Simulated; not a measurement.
# Te_F (−1) in a 72-atom cell of MgF2 (P4_2/mnm), part 2 of 2

Aim: the structure, spin and electronic states of Te_F in MgF2 (P4_2/mnm) with charge −1. The model is a cell of 72 host atoms with 1 F taken out and 1 Te put in.

Plane-wave PAW DFT, PBEsol; relaxation and single points of a defect supercell at fixed charge in a uniform background.

So far: Set-up; Geometry, PBEsol.

### Step 3. Single point

Level of this step: plane-wave PAW DFT, PBEsol; single point of a charged defect supercell on the structure relaxed with PBEsol; PAW set soft_1.

The relaxed structure is kept and the sampling changed to a 2×2×2 shifted mesh. This run also reports how far each state near the gap is spread.

The sampling is now a 2×2×2 shifted mesh.

The input, qm1.point/input.yaml:

```yaml
crystal:
  checkpoint: "../qm1.relax.run"
  host: checkpoint
total_charge: -1
basis:
  ecutwfc: 420
  xc_grid: 2
hamiltonian:
  xc: pbesol
  pseudopotentials: { kind: paw, paw: { folder: soft_1 }, xc_functional: pbe }
kpoints:
  mp_grid: { grid: [2, 2, 2], shift: [0.5, 0.5, 0.5] }
scf:
  occupations: { method: fermi_dirac, width: 0.01 }
  max_iter: 60
output:
  forces: true
  eigenvalues: true
  charged_corrections:
    epsilon: [2.03, 2.03, 2.06]
    static_epsilon: [5.73, 5.73, 4.84]
    defect_position: [0.401731, 0.598269, 0.5]
  eigenstates: { localisation: true }
  populations: true
  band_densities: [{ bands: [v1, v1] }, { bands: [c1, c1] }]
  write_density: true
  write_potential: true
  volumetric_format: npy
  elf: true
checkpoint:
  read: "../qm1.relax.run"
  write: "../qm1.point.run"
  compress: false
  write_wavefunctions: false
  write_every: 100000
```

On the command line:

```
dft run input.yaml --threads 4 --pin off --max-ram 15073MiB --backend cpu --events-out ev --progress --plain --runs-dir out
```

Numbers of over 12 decimals in the logs are rounded to 6 here.

Log:

```text
[...]
crystal.checkpoint: the structure is that of <dir>, a `relax` run, at its step 18: its result, under pbesol at a charge of -1 e; 72 atoms read, 0 with a starting moment; crystal.structure_sha256 for this input is
[...]
Crystal: 72 atoms, lattice volume = 791.292 Å³
Basis set: ecut = 420 eV, 15483 PW (Γ), exchange–correlation on 128×128×128 points (8 copies of the dense FFT grid, shifted against one another)
Bands: 365, of which v1, the nominal top of the filled ones, is band 293 counted from 1 (292 counted from 0)
Symmetry: 1 space group operations
[...]
k-points: 4 of 8 (time reversal used)
[...]
iter 1 solved again at ethr=5.56e-8 eV; its pass at ethr=3.10e-3 eV (dr2=3.26e-4 eV) is discarded
[...]
SCF iter   4: F=-90518.393448 eV  HF=-90518.393448 eV  |F-HF|=3.42e-9  |Δ(HF+E_count)|=   7.00e-8  Δρ=1.35e-6  dr2=1.10e-8  ethr=1.71e-11  ⟨swp⟩=14.8  Hψ=11017  notcnv=0
SCF 1 converged in 4 iterations: F = -90518.393448 eV  dr2 = 1.10e-8
[...]
SCF converged after 4 iterations
Free energy (F): -90518.393448 eV
[...]
Internal energy: -90518.393448 eV  (E = F + TS)
E sigma→0 (E₀):  -90518.393448 eV
Fermi energy:    8.380047 eV
[...]
--- Forces (eV/Å), atoms counted from 1 ---
  atom   1  Mg     0.00017440    -0.00060613     0.00047695
  atom   2  Mg     0.00075382    -0.00047980     0.00002470
  [... 6 atoms left out ...]
  atom   9  F      0.00119477    -0.00256609    -0.00192747
  [... 5 atoms left out ...]
  atom  15  F      0.00096143    -0.00056253     0.00130564
  [... 6 atoms left out ...]
  atom  22  F      0.00135335    -0.00076554     0.00117657
  [... 2 atoms left out ...]
  atom  25  Mg    -0.00040617     0.00007660     0.00132268
  [... 2 atoms left out ...]
  atom  28  Te    -0.00523266     0.00036734     0.00054917
  [... 19 atoms left out ...]
  atom  48  F     -0.00020295    -0.00040495    -0.00015252
  [... 13 atoms left out ...]
  atom  62  Mg     0.00008315     0.00010616    -0.00115102
  [... 2 atoms left out ...]
  atom  65  F     -0.00089732    -0.00136457    -0.00014469
  [... 2 atoms left out ...]
  atom  68  Mg    -0.00001994     0.00213720     0.00068012
  [... 2 atoms left out ...]
  atom  71  F      0.00011921    -0.00029031     0.00035209
  [... 1 atom left out ...]
  max |Σ_I F_I| component: 4.48e-5 eV/Å
[...]
F Makov-Payne    = n/a  (the rows are of the electrons' constant alone; dft place-levels tells what screens the charge)
[...]
--- Band table (eV) ---
[...]
[... further k-points left out ...]
--- Löwdin populations: 72 sites ---
  site symbol       q [e]
     0     Mg      8.3494
     1     Mg      8.3468
  [... 6 atoms left out ...]
     8      F      7.7764
  [... 5 atoms left out ...]
    14      F      7.7764
  [... 6 atoms left out ...]
    21      F      7.7806
  [... 2 atoms left out ...]
    24     Mg      8.4353
  [... 2 atoms left out ...]
    27     Te     17.1659
  [... 19 atoms left out ...]
    47      F      7.7801
  [... 13 atoms left out ...]
    61     Mg      8.4283
  [... 2 atoms left out ...]
    64      F      7.7788
  [... 2 atoms left out ...]
    67     Mg      8.4284
  [... 2 atoms left out ...]
    70      F      7.7788
  [... 1 atom left out ...]
  spilling = 0.004437 (of n_electrons = 586.000000)
--- Band densities, each state counted as filled ---
  window                                       electrons  max residual (eV)  cut levels
  bands: [v1, v1]                               2.000000             3.0e-9           0
  bands: [c1, c1]                               2.000000             1.3e-4           0
```

It took 93 s on 4 threads of Arm Neoverse V1, shared host; peak memory 4.9 GiB.

In the SCF lines HF is the Harris–Foulkes energy and dr2 the Hartree energy of the density residual, in eV; the loop may stop once dr2 is under the threshold and the program's other checks hold. Hψ counts applications of the Hamiltonian.

Under PBEsol at a 2×2×2 shifted mesh the largest force component on this structure is 0.01 eV/Å.

From eigenstates.tsv, first k-point; energies on the run's zero. The participation number counts the atoms that a state is spread over, of 72; bands count from 0.

| spin | band | energy (eV) | occupation | participation | largest share on | share |
| --- | --- | --- | --- | --- | --- | --- |
| both | 287 | 2.928 | 2.00 | 4.0 | F35 | 0.36 |
| both | 288 | 3.031 | 2.00 | 4.9 | F35 | 0.32 |
| both | 289 | 3.092 | 2.00 | 4.0 | F29 | 0.36 |
| both | 290 | 5.898 | 2.00 | 3.5 | Te28 | 0.51 |
| both | 291 | 6.275 | 2.00 | 3.0 | Te28 | 0.56 |
| both | 292 | 6.544 | 2.00 | 2.9 | Te28 | 0.57 |
| both | 293 | 10.228 | 0.00 | 66.2 | F66 | 0.03 |
| both | 294 | 11.366 | 0.00 | 51.0 | F66 | 0.05 |
| both | 295 | 11.421 | 0.00 | 59.7 | F65 | 0.03 |
| both | 296 | 11.580 | 0.00 | 57.5 | F47 | 0.04 |
| both | 297 | 12.226 | 0.00 | 50.1 | Te28 | 0.05 |

Under PBEsol at the first k-point of a 2×2×2 shifted mesh, the highest filled state is spread over 3 of 72 atoms, and the lowest empty one, 3.68 eV above it, is spread over 66 of 72 atoms.

Valence electrons by atom (Löwdin), nearest atoms first, with the excess over far atoms of the same element, which can also hold differences between inequivalent host sites (the log counts sites from 0):

| atom | distance from the centre (Å) | electrons | excess |
| --- | --- | --- | --- |
| Te28 | 0.91 | 17.166 | - |
| Mg62 | 2.14 | 8.428 | 0.081 |
| Mg68 | 2.15 | 8.428 | 0.081 |
| Mg25 | 2.65 | 8.435 | 0.088 |
| F48 | 2.67 | 7.780 | 0.002 |
| F65 | 2.83 | 7.779 | 0.001 |
| F71 | 2.84 | 7.779 | 0.001 |
| F9 | 3.11 | 7.776 | -0.001 |

Smooth density of the highest filled band in the ab plane at fractional z = 0.500, through the centre, with atoms of Mg and F and Te within 0.45 Å of it.

Values in units of 1e-2 Å⁻³, 13 rows by 16 columns, each cell a mean:
```
 0.0  0.0  0.0  0.0  0.0  0.0  0.0  0.0  0.0  0.0  0.0  0.0  0.0  0.0  0.0  0.0
 0.0  0.0  0.0  0.0  0.0  0.0  0.0  0.0  0.0  0.0  0.0  0.0  0.0  0.0  0.0  0.0
 0.0  0.0  0.0  0.0  0.0  0.0  0.0  0.0  0.0  0.0  0.0  0.0  0.0  0.0  0.0  0.0
 0.0  0.0  0.0  0.0  0.0  0.0  0.0  0.0  0.0  0.0  0.0  0.0  0.0  0.0  0.0  0.0
 0.0  0.0  0.0 -0.2 -0.7 -0.4 -0.3  0.0  0.0  0.0  0.0  0.0  0.0  0.0  0.0  0.0
 0.0  0.0  0.0 -0.7  3.8  5.3 -0.7  0.0  0.0  0.0  0.0  0.0  0.0  0.0  0.0  0.0
 0.0  0.0  0.0  0.0 -0.6 -0.6  0.0  0.0  0.0  0.0  0.0  0.0  0.0  0.0  0.0  0.0
 0.0  0.1  0.0  0.0  0.0  0.0  0.0  0.0  0.0  0.1  0.1  0.0  0.0  0.0  0.0  0.0
 0.0  0.2  0.0  0.0  0.0  0.0  0.0  0.0  0.0  0.0  0.0  0.0  0.0  0.0  0.0  0.0
 0.0  0.0  0.0  0.0  0.0  0.0  0.0  0.0  0.0  0.0  0.0  0.0  0.0  0.0  0.0  0.0
 0.0  0.0  0.0  0.0  0.0  0.0  0.0  0.0  0.0  0.0  0.0  0.0  0.0  0.0  0.0  0.0
 0.0  0.0  0.0  0.0  0.0  0.0  0.0  0.0  0.0  0.0  0.0  0.0  0.0  0.0  0.0  0.0
 0.0  0.0  0.0  0.0  0.0  0.0  0.0  0.0  0.0  0.0  0.0  0.0  0.0  0.0  0.0  0.0
```
Columns run along a (9.3 Å), rows up along b (9.3 Å). Atoms in or near the plane, at fractional coordinates: Mg at (0.25, 0.26), F at (0.39, 0.07), F at (0.06, 0.37), Mg at (0.29, 0.86), Te at (0.30, 0.58), F at (0.10, 0.91), Mg at (0.77, 0.26), F at (0.90, 0.10), F at (0.61, 0.40), Mg at (0.75, 0.75), F at (0.89, 0.59), F at (0.59, 0.90).

Smooth density of the lowest empty band in the ab plane at fractional z = 0.500, through the centre, with atoms of Mg and F and Te within 0.45 Å of it.

Ten even steps from '0' (-0.005 Å⁻³) to '9' (0.053 Å⁻³), each cell a mean:
```
01220111111111011011111111
01661111112211384111111111
01221111112211373111111111
10000111112211111111111111
11001111111111111111111111
11111111111111111111111111
11000011110111111111111111
11000011111011111111110000
01000111121101111111101210
01100110012101111111103420
11100111012100111111101210
11100111111100111111100001
10000111110000001001111111
01100111000000023101111111
13410111111110135201111110
13310111111111011101111110
01101111111111111111111111
10111111111111111111111111
11111111111111111111111111
11111111111111221111110000
11111111111011222111101210
11111111136211222111103731
11111111149311221111101310
10001111112111111111110001
```
Columns run along a (9.3 Å), rows up along b (9.3 Å). Atoms in or near the plane, at fractional coordinates: Mg at (0.25, 0.26), F at (0.39, 0.07), F at (0.06, 0.37), Mg at (0.29, 0.86), Te at (0.30, 0.58), F at (0.10, 0.91), Mg at (0.77, 0.26), F at (0.90, 0.10), F at (0.61, 0.40), Mg at (0.75, 0.75), F at (0.89, 0.59), F at (0.59, 0.90).

Valence density in the ab plane at fractional z = 0.500, through the centre, with atoms of Mg and F and Te within 0.45 Å of it. It is the smooth field of the valence electrons, not physical close to the nuclei.

Ten steps, logarithmic in the rise over the least value, from '_' (0 e/Å³) to '@' (24 e/Å³), each cell a mean:
```
::==++++--..____..::::......--====::________________
::**%%##==..::====..____..--**%%##==..______________
::++####==::**@@%%==____..--**%%##==..______________
..--====::..**@@@@==______..==++==::..______________
____....____--++++..________..::....==**++..________
____________........______________::##@@%%--________
__________....::::....____________..**@@%%--..______
__________..::------::..____________::==--..::--::..
________..::==**##++::..________________..--++**++::
..______..::**%%@@##--::..______________..--##%%##--
..______..::++##%%**--::..________________--++##**--
________..::--++++==::....__........______..::--::..
..::::........::::::....__..::==++--..______________
--++++--..__........______..==##%%**::____________..
++%%##++::________________..==##%%**--____________::
++####++::..::..__________..::++++==::..::________::
--====::..++##**::____________..::..--####==______..
__........##@@@@==__________________++@@@@**..______
________..++%%##--__________________--##%%++....____
__________..::..........______________::::..::----..
..____________..::====--..________________::++##**--
..____________..==##%%**::________________--**%%##==
..____________..==##%%**--..______________::++****--
....::::..____..::==++==::........________..::--::..
```
Columns run along a (9.3 Å), rows up along b (9.3 Å). Atoms in or near the plane, at fractional coordinates: Mg at (0.25, 0.26), F at (0.39, 0.07), F at (0.06, 0.37), Mg at (0.29, 0.86), Te at (0.30, 0.58), F at (0.10, 0.91), Mg at (0.77, 0.26), F at (0.90, 0.10), F at (0.61, 0.40), Mg at (0.75, 0.75), F at (0.89, 0.59), F at (0.59, 0.90).

### Step 4. Results

```
charge                                                                 : −1
total moment                                                           : none, the run has no spin polarisation
energy gained in the first finished relaxation of this state as set up : 10.65 eV, from the randomly displaced start
largest displacement from the ideal sites                              : 1.10 Å
neighbours of Te28                                                     : Mg 2.58, Mg 2.64, Mg 2.64, F 2.91, F 2.91, F 2.98 Å
move of Te28 off its site                                              : 0.91 Å
highest filled state at the first k-point                              : spread over 3 of 72 atoms
lowest empty state at the first k-point                                : 3.68 eV above it, spread over 66 of 72 atoms
```

What this shows: At charge −1 the cell relaxes by 10.65 eV from its start (a figure that depends in part on that start) in its first finished relaxation; after the last one (PBEsol) atoms stand up to 1.10 Å from the ideal sites; at the first k-point the highest filled state is spread over 3 of 72 atoms and the lowest empty one lies 3.68 eV above it. The energy fell by 10.649 eV from the randomly displaced start; against the sites as typed, Mg25 ends farthest off, by 1.10 Å, once the mean shift is taken out. Te28 ends 0.91 Å from where it was put, so the defect's name tells the start alone. Keep in mind: PBEsol makes the gap too small and tends to spread out bound carriers; spin–orbit coupling, which can matter with heavy atoms, is left out.

[Logs are printed without paths, hosts, clocks, repeated set-up lines and the standing remarks that a program may print on its own settings, such as how far it seeks lower states.]

[Hosts, paths, dates, database ids (printed as entryN), source tags and the programs' standing remarks are cut or masked in the printed files.]

[A defect's name tells the site on which it was built; relaxed atoms can leave that site.]

[For some hosts the program warned that the k-mesh of the response run may be too coarse for force constants and the static dielectric constant; such warnings are not shown here.]
